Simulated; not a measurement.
# ZnGeN2 (Pna2_1): G0W0 under other settings

A base run on ZnGeN2 (Pna2_1), then changed inputs.

Method: G0W0 on LDA, plane waves, PAW; PAW set soft_1.

### Step 1. Set-up

Symmetry: Pna2_1, No. 33, orthorhombic system. The conventional cell has a = 5.454 Å, b = 6.441 Å, c = 5.194 Å, α = 90.00°, β = 90.00°, γ = 90.00°. Nearest to Zn lie 4 N at 2.03 to 2.05 Å. Nearest to Ge lie 4 N at 1.86 to 1.87 Å. N has 2 Ge at 1.86 to 1.87 Å and 2 Zn at 2.03 to 2.04 Å nearest. Nearest to N lie 2 Ge at 1.87 Å and 2 Zn at 2.04 to 2.05 Å. Farther neighbours and most contacts between anions are not listed.

Structure file:

```xyz
16
Lattice="5.4540 0.0000 0.0000 0.0000 6.4410 0.0000 0.0000 0.0000 5.1940" Properties=species:S:1:pos:R:3 pbc="T T T"
Zn    0.4600    4.0248   -0.0027
Zn    4.9940    2.4162    2.5943
Zn    2.2670    0.8043    2.5943
Zn    3.1870    5.6367   -0.0027
Ge    0.4205    0.8079   -0.0011
Ge    5.0335    5.6331    2.5959
Ge    2.3065    4.0284    2.5959
Ge    3.1475    2.4126   -0.0011
N     0.3640    0.7147    1.8685
N     5.0900    5.7263    4.4655
N     2.3630    3.9352    4.4655
N     3.0910    2.5058    1.8685
N     0.5278    4.1182    2.0309
N     4.9262    2.3228    4.6279
N     2.1992    0.8977    4.6279
N     3.2548    5.5433    2.0309
```

Geometry: measured cell, ions relaxed with LDA. The runs that relaxed it are not among those shown.

### Step 2. The base run: 2×2×2 mesh, 465 empty bands, screening to 108 eV, PAW set soft_1 files

G0W0 replaces the xc potential by the self-energy, built once from these orbitals. Only a window of levels is corrected, while the sums run over the empty bands that the input names. This step takes PAW set soft_1 files.

input.yaml

```yaml
crystal:
  lattice:
    - [5.454, 0.0, 0.0]
    - [0.0, 6.441, 0.0]
    - [0.0, 0.0, 5.194]
  atoms:
    - { symbol: Zn, position: [0.0843486068, 0.6248769667, -0.0005275035] }
    - { symbol: Zn, position: [0.9156513932, 0.3751230333, 0.4994724965] }
    - { symbol: Zn, position: [0.4156513932, 0.1248769667, 0.4994724965] }
    - { symbol: Zn, position: [0.5843486068, 0.8751230333, -0.0005275035] }
    - { symbol: Ge, position: [0.0770975227, 0.1254331051, -0.0002109322] }
    - { symbol: Ge, position: [0.9229024773, 0.8745668949, 0.4997890678] }
    - { symbol: Ge, position: [0.4229024773, 0.6254331051, 0.4997890678] }
    - { symbol: Ge, position: [0.5770975227, 0.3745668949, -0.0002109322] }
    - { symbol: "N", position: [0.0667369332, 0.1109544762, 0.3597355491] }
    - { symbol: "N", position: [0.9332630668, 0.8890455238, 0.8597355491] }
    - { symbol: "N", position: [0.4332630668, 0.6109544762, 0.8597355491] }
    - { symbol: "N", position: [0.5667369332, 0.3890455238, 0.3597355491] }
    - { symbol: "N", position: [0.0967660613, 0.6393794508, 0.3910028866] }
    - { symbol: "N", position: [0.9032339387, 0.3606205492, 0.8910028866] }
    - { symbol: "N", position: [0.4032339387, 0.1393794508, 0.8910028866] }
    - { symbol: "N", position: [0.5967660613, 0.8606205492, 0.3910028866] }
kpoints:
  mp_grid: { grid: [2, 2, 2] }
hamiltonian:
  xc: lda
  pseudopotentials: { kind: paw, paw: { folder: soft_1 }, xc_functional: pbe }
scf:
  occupations: { method: fixed }
gw:
  n_empty_bands: 465
  ecut_chi: 108
  qp_bands: [v4, c4]
  qp_kpoints: band_edges
  screening: { model: contour_deformation }
```

Run with:

```bash
> dft run input.yaml --threads 3 --pin off --max-ram 92160MiB --backend cuda --events-out ev --progress --plain --runs-dir out --devices 1 --max-vram 13GiB
```

Numbers of over 12 decimals in the logs are rounded to 6 here.

The log of the run:

```text
GPUs: using 1 of 1 available (devices: 1).
Engine: dft, x86_64-unknown-linux-gnu
Pseudopotentials: kind: paw
Pseudopotential: Zn, paw, valence charge 12, recommended cutoff 420 eV (normal), soft_1/Zn.paw
Pseudopotential: Ge, paw, valence charge 14, recommended cutoff 420 eV (normal), soft_1/Ge.paw
Pseudopotential: N, paw, valence charge 5, recommended cutoff 420 eV (normal), soft_1/N.paw
Functional definition: SPW92
  exchange = slater_x
  correlation = pw_c
device memory: the entry about to start is reckoned to put 4.2 GiB on a device that reports 43.6 GiB free (of which the cap on the GPU budget leaves the run 13.0 GiB)
GPU FFT provider: cuFFT
GPU libraries: cuBLAS 13.8.2, cuFFT 12.4.0, cuSOLVER 12.3.4
Crystal: 16 atoms, lattice volume = 182.461 Å³
Basis set: ecut = 420 eV, 3603 PW (Γ)
Bands: 88, of which v1, the nominal top of the filled ones, is band 72 counted from 1 (71 counted from 0)
Symmetry: 4 space group operations
Space group: Pna21 (ITA 33), of the structure as read, at distance tolerance 5.7e-5 Å
k-points: 8
Non-local potential: Zn, projectors of the file, l = 0: 2, l = 1: 2, l = 2: 3, l = 3: 1
Non-local potential: Ge, projectors of the file, l = 0: 2, l = 1: 2, l = 2: 3, l = 3: 1
Non-local potential: N, projectors of the file, l = 0: 2, l = 1: 2, l = 2: 1
PAW form: soft (Blöchl's): semilocal exchange-correlation on the pseudo side does not see the compensation charge
PAW frozen core: Zn, regenerated for the run's functional, and the local potential with it (the file was generated under x = pbe(κ = 0.804, μ = 0.219515), c = pbe(β = 0.066725))
PAW frozen core: Ge, regenerated for the run's functional, and the local potential with it (the file was generated under x = pbe(κ = 0.804, μ = 0.219515), c = pbe(β = 0.066725))
PAW frozen core: N, regenerated for the run's functional, and the local potential with it (the file was generated under x = pbe(κ = 0.804, μ = 0.219515), c = pbe(β = 0.066725))
PAW one-centre angular grid: Zn, 590 points (default); XC on 64 Gauss nodes
PAW one-centre angular grid: Ge, 590 points (default); XC on 64 Gauss nodes
PAW one-centre angular grid: N, 110 points (default); XC on 64 Gauss nodes
Initial density: superposition of atomic densities (chi_scale 0.1, normalization cell, long waves kept (reshape's long-wave potential 0.03 eV rms))
Initial wavefunctions: pseudopotential atomic-orbital guess
GPU buffer pool allocated for 64800 grid points (all kernels)
GPU transforms: local potential and band sums: pruned to the plane-wave sphere, on 40×45×36
Functional: x = slater, c = lda
SCF iter   1: F=—  HF=-32848.845188 eV  |F-HF|=—  |Δ(HF+E_count)|=         —  Δρ=9.74e-2  dr2=1.66e1  ethr=3.10e-3  ⟨swp⟩=4.6  Hψ=2465  notcnv=0  defer=98
[...]
NSCF: frozen V_eff on 8 k-points
G₀W₀ screening: q 1/8
[... further progress lines ...]
SCF converged after 10 iterations
Free energy (F): -32843.913894 eV
Harris-Foulkes:  -32843.913894 eV  (|F-HF|=7.46e-8)
Internal energy: -32843.913894 eV  (E = F + TS)
E sigma→0 (E₀):  -32843.913894 eV
Fermi energy:    9.343929 eV
--- Per-component energies (eV) ---
  E_band       = -219.737378
  E_kinetic    = 1990.809478
  E_local      = -16624.982288  (includes V_loc(G=0)·N_el)
  E_nonlocal   = 4491.748942
  E_hartree    = 7035.592551
  E_xc         = -1062.575001
  E_vxc        = -1063.541016  (∫ρ·V_xc dr)
  E_paw        = -16015.771067  (= ΣΔE_a)
  E_vpaw       = -3084.968469  (= ΣTr[D̂ρ^β])
  E_aug_tail   = 0.005729  (compensation charges beyond the density's cutoff)
  E_ewald      = -12673.244471
  E_core_change = 14.502232  (= ΣΔE_core)
  E_smearing   = -0.000000  (= −TS)
  E_closure    = 0.000000  (closes the sum)
  Σ components = -32843.913894   (vs F -32843.913894, Δ=0.00e0)
--- Band table (eV; the first three rows and the last of 8) ---
  k-point 0: bands = [... 68 lower, 8.8191, 9.2480, 9.2734, 9.3439, 11.1771, 13.4387, 14.2073, 14.4812, ... 12 higher]
  k-point 1: bands = [... 68 lower, 8.8912, 8.8912, 8.9706, 8.9706, 13.2573, 13.2573, 13.5646, 13.5646, ... 12 higher]
  k-point 2: bands = [... 68 lower, 8.7054, 8.7054, 8.9360, 8.9360, 13.1650, 13.1650, 14.4182, 14.4182, ... 12 higher]
  k-point 7: bands = [... 68 lower, 8.3441, 8.3441, 8.5030, 8.5030, 14.0967, 14.0967, 14.3640, 14.3640, ... 12 higher]
--- G₀W₀: contour deformation, 6 samples at zero and on the imaginary axis and 1 off it, 8 q-points, 465 empty bands' worth ---
  eigenvalues of the whole cell's RPA ε∞ on this k-mesh (on a slab, of 1 + 4πα/V) = 7.7544, 7.8475, 8.0438; static W/v taken at q = 0 is 0.126879
  bands read: the sum over 537 bands ends inside a degenerate multiplet in 7 slots, whose members it reads at an even weight; the widest, k=5: bands 537 to 540 (counted from 1) at 1/4 each
  gw.qp_kpoints: band_edges: 8 of 8 stored k-points solved, in 1 pass; an edge of the gap read off the rows below is read off those points alone
    ik  band        ε_KS         Σx   Σc(E_QP)       V_xc       Z   E_QP_lin       E_QP  E_QP is
     0    69      8.8191   -26.3071     4.1129   -21.7139  0.7475     8.3327     8.3388  root
     0    70      9.2480   -25.8977     3.6391   -21.9220  0.7513     8.9086     8.9113  root
     0    71      9.2734   -25.9690     3.5908   -22.0428  0.7525     8.9354     8.9380  root
     0    72      9.3439   -26.1007     3.6634   -22.0940  0.7515     8.9978     9.0007  root
     0    73     11.1771   -11.5560    -4.0613   -16.4313  0.7812    12.0097    11.9911  root
     0    74     13.4387   -10.9112    -4.6717   -16.6036  0.7837    14.4952    14.4595  root
     0    75     14.2073    -9.5440    -4.4998   -14.8287  0.7924    15.0105    14.9922  root
     0    76     14.4812   -11.1753    -4.8831   -17.1386  0.7737    15.6046    15.5614  root
[...]
7    73     14.0967   -10.9865    -4.5580   -16.5089  0.7795    15.0923    15.0612  root
     7    74     14.0967   -10.9865    -4.5580   -16.5089  0.7795    15.0923    15.0612  root
     7    75     14.3640   -10.5924    -4.6287   -16.1541  0.7776    15.3260    15.2970  root
     7    76     14.3640   -10.5924    -4.6287   -16.1541  0.7776    15.3260    15.2970  root
```

Elapsed: 12 s, on 1 × NVIDIA H100 80GB HBM3 (shared by 6 runs) with 3 threads of AMD EPYC 7R13 (Zen 3), shared host; peak memory 1.7 GiB; 16 s of CPU time.

This step gave:

```yaml
bands_summed: 537
rpa_eps_infinity_on_this_mesh_eigenvalues: 7.754, 7.848, 8.044
plane_waves_in_the_screening_matrix: 463
q_points_in_the_mesh: 8
g0w0_gap_on_the_mesh: 2.990 eV
k_of_the_valence_top: 0, 0, 0
k_of_the_conduction_bottom: 0, 0, 0
starting_gap_on_the_mesh: 1.833 eV
z_at_the_valence_top: 0.7515
z_at_the_conduction_bottom: 0.7812
least_direct_g0w0_gap_on_the_computed_points: 2.990 eV
```

The gap on the mesh goes from 1.83 eV to 2.99 eV, a correction of +1.16 eV. Between the two edge states, bare exchange in place of the xc potential would open the gap by 8.88 eV, and correlation takes back 7.72 eV.

### Step 3. Variant: larger pair-density box

Edit input.yaml of step 2 so:

```diff
@@ -30,4 +30,4 @@
 gw:
-  n_empty_bands: 465
-  ecut_chi: 108
+  n_empty_bands: 414
+  ecut_chi: 100
   qp_bands: [v4, c4]
@@ -35 +35,2 @@
   screening: { model: contour_deformation }
+  ecutfock_ratio: 2
```

The log of the run:

```text
GPUs: using 1 of 1 available (devices: 1).
[...]
GPU FFT provider: cuFFT
GPU libraries: cuBLAS 13.8.2, cuFFT 12.4.0, cuSOLVER 12.3.4
Crystal: 16 atoms, lattice volume = 182.461 Å³
Basis set: ecut = 420 eV, 3603 PW (Γ)
Bands: 88, of which v1, the nominal top of the filled ones, is band 72 counted from 1 (71 counted from 0)
Symmetry: 4 space group operations
[...]
k-points: 8
[...]
GPU buffer pool allocated for 64800 grid points (all kernels)
[...]
SCF iter   1: F=—  HF=-32848.845188 eV  |F-HF|=—  |Δ(HF+E_count)|=         —  Δρ=9.74e-2  dr2=1.66e1  ethr=3.10e-3  ⟨swp⟩=4.6  Hψ=2465  notcnv=0  defer=98
[...]
SCF iter  10: F=-32843.913894 eV  HF=-32843.913894 eV  |F-HF|=7.46e-8  |Δ(HF+E_count)|=   1.70e-7  Δρ=7.05e-6  dr2=9.39e-8  ethr=6.94e-11  ⟨swp⟩=11.4  Hψ=2835  notcnv=0
SCF 1 converged in 10 iterations: F = -32843.913894 eV  dr2 = 9.39e-8
[...]
NSCF: frozen V_eff on 8 k-points
[...]
G₀W₀ screening: q 1/8
[... further progress lines ...]
SCF converged after 10 iterations
Free energy (F): -32843.913894 eV
[...]
Internal energy: -32843.913894 eV  (E = F + TS)
E sigma→0 (E₀):  -32843.913894 eV
Fermi energy:    9.343929 eV
[...]
--- Band table (eV; the first three rows and the last of 8) ---
  k-point 0: bands = [... 68 lower, 8.8191, 9.2480, 9.2734, 9.3439, 11.1771, 13.4387, 14.2073, 14.4812, ... 12 higher]
  k-point 1: bands = [... 68 lower, 8.8912, 8.8912, 8.9706, 8.9706, 13.2573, 13.2573, 13.5646, 13.5646, ... 12 higher]
  k-point 2: bands = [... 68 lower, 8.7054, 8.7054, 8.9360, 8.9360, 13.1650, 13.1650, 14.4182, 14.4182, ... 12 higher]
  k-point 7: bands = [... 68 lower, 8.3441, 8.3441, 8.5030, 8.5030, 14.0967, 14.0967, 14.3640, 14.3640, ... 12 higher]
[...]
0    69      8.8191   -26.3071     4.1431   -21.7139  0.7480     8.3636     8.3689  root
     0    70      9.2480   -25.8977     3.6766   -21.9220  0.7519     8.9468     8.9489  root
     0    71      9.2734   -25.9690     3.6276   -22.0428  0.7532     8.9727     8.9748  root
     0    72      9.3439   -26.1007     3.6985   -22.0940  0.7521     9.0335     9.0358  root
     0    73     11.1771   -11.5560    -4.0278   -16.4313  0.7817    12.0453    12.0246  root
     0    74     13.4387   -10.9112    -4.6356   -16.6036  0.7841    14.5349    14.4955  root
     0    75     14.2073    -9.5440    -4.4758   -14.8287  0.7925    15.0360    15.0162  root
     0    76     14.4812   -11.1753    -4.8442   -17.1386  0.7741    15.6482    15.6003  root
[...]
7    73     14.0967   -10.9865    -4.5223   -16.5089  0.7798    15.1311    15.0969  root
     7    74     14.0967   -10.9865    -4.5223   -16.5089  0.7798    15.1311    15.0969  root
     7    75     14.3640   -10.5924    -4.5943   -16.1541  0.7779    15.3633    15.3314  root
     7    76     14.3640   -10.5924    -4.5943   -16.1541  0.7779    15.3633    15.3314  root
```

Elapsed: 41 s, on 1 × NVIDIA H100 80GB HBM3 (shared by 6 runs) with 3 threads; peak memory 1.6 GiB.

The G0W0 gap on the mesh is 2.989 eV.

Against the base:

```csv
setting,base,variant
empty bands,465,414
screening cutoff (eV),108,100
ecutfock ratio,-,2
```

```csv
quantity,variant,base
starting gap on the mesh,1.833,1.833
G0W0 gap on the mesh,2.989,2.990
least direct G0W0 gap on the computed points,2.989,2.990
Z at the valence top,0.752,0.751
Z at the conduction bottom,0.782,0.781
```

(Part 1 of 2 ends here.)

[Paths, hosts, dates, memory and timing lines, banners, echoed tables and standing remarks are left out of the program output.]

[Logs are printed without paths, hosts, clocks, repeated set-up lines and the standing remarks that a program may print on its own settings, such as how far it seeks lower states.]

[Runs of the session that timed out or met a known fault of the program may be left out.]

[Cells called generated may have been cut or substituted from an entry of the Crystallography Open Database or the Materials Project.]

[Hosts, paths, dates, database ids (printed as entryN), source tags and the programs' standing remarks are cut or masked in the printed files.]
